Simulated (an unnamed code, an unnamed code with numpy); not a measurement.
# Calculated records

```
Band extrema and thermoelectric coefficients of MoS2
1.0
     3.14150    0.00000    0.00000
    -1.57075    2.72062    0.00000
     0.00000    0.00000   12.58141
Mo S
2 4
Direct
  0.33333 0.66667 0.25000
  0.66667 0.33333 0.75000
  0.33333 0.66667 0.62608
  0.66667 0.33333 0.12608
  0.33333 0.66667 0.87392
  0.66667 0.33333 0.37392
# method: DFT PBEsol, scalar-relativistic, plane waves, PAW; PAW set soft_1
# program: the unnamed code and the unnamed code with numpy post-processing
# settings of one run: cutoff 420 eV, 9×9×2 k-mesh, fixed occupations, PAW set soft 1
# cost: 7 runs, 34 s in all on 4 threads of Arm Neoverse V1, shared host (the runs of this entry)
# notes: The database entry behind the starting cell differs from later determinations by our own check (about 0.3 % long). The order of the valleys is fragile: by their volume potentials in PBEsol the K valley drops below the Γ–K at 0.53 valley at a volume change of about +3.4 %. Semilocal functionals usually give gaps that are too small, and light masses that are too light along with them. Spin–orbit coupling is left out, which can shift and split bands of the heavier elements. If the crystal is layered, the relaxed spacing and all that follows from it lack the dispersion forces that bind the layers.
# gap: 0.969 eV, indirect
# valence-band maximum: Γ
# conduction-band minimum: Γ–K at 0.53
# electron masses (mₑ): 0.543, 0.545, 0.748
# electron valleys: 6
# hole masses (mₑ): 0.836, 0.836, 0.842
# Seebeck coefficient at 300 K, n-type 1e19 cm⁻³ (x, y, z): -391, -391, -417 µV/K
# Seebeck coefficient at 300 K, p-type 1e19 cm⁻³ (x, y, z): 276, 276, 297 µV/K
```

[Launcher and loader lines and one remark on files are left out of these logs.]

[Logs are printed without paths, hosts, clocks, repeated set-up lines and the standing remarks that a program may print on its own settings, such as how far it seeks lower states.]

[Hosts, paths, dates, database ids (printed as entryN), source tags and the programs' standing remarks are cut or masked in the printed files.]
